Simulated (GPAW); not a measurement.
# Calculated records

```
! title: How the form of the self-energy moves the gap of Na2S (Fm-3m)
! method: DFT, PBE, plane waves, PAW (and 1 further level or step)
! program: GPAW 26.7.0
! settings of one run: cutoff 450 eV, GPAW PAW setups 1.2.1 data release, 4×4×4 k-mesh, nbands 123
! cost: 4 runs, 89 s in all on 4 MPI ranks of Arm Neoverse V2, shared host (the runs of this entry)
! notes: The database entry behind the starting cell differs from later determinations by our own check (about 0.15 % long). The cell and positions come from the Crystallography Open Database and are kept as given unless a step says otherwise. Bands and cutoff are finite, so the gap is not at the basis limit. The miss can reach some tenths of an eV and take either sign; the mesh is an error of its own.
! G0W0, Godby-Needs plasmon pole: 4.019 eV
! G0W0, full frequency, Hilbert transform: 4.027 eV
! G0W0, multipole: 3.989 eV
! known limits: not at the basis limit
CELL_PARAMETERS angstrom
0.00000 3.27350 3.27350
3.27350 0.00000 3.27350
3.27350 3.27350 0.00000
ATOMIC_POSITIONS crystal
Na 0.25000 0.25000 0.25000
Na 0.75000 0.75000 0.75000
S 0.00000 0.00000 0.00000
```

[Paths, hosts, dates, memory and timing lines, banners, echoed tables and standing remarks are left out of the program output.]

[Logs are printed without paths, hosts, clocks, repeated set-up lines and the standing remarks that a program may print on its own settings, such as how far it seeks lower states.]

[Runs of the session that timed out or met a known fault of the program may be left out.]

[Hosts, paths, dates, database ids (printed as entryN), source tags and the programs' standing remarks are cut or masked in the printed files.]
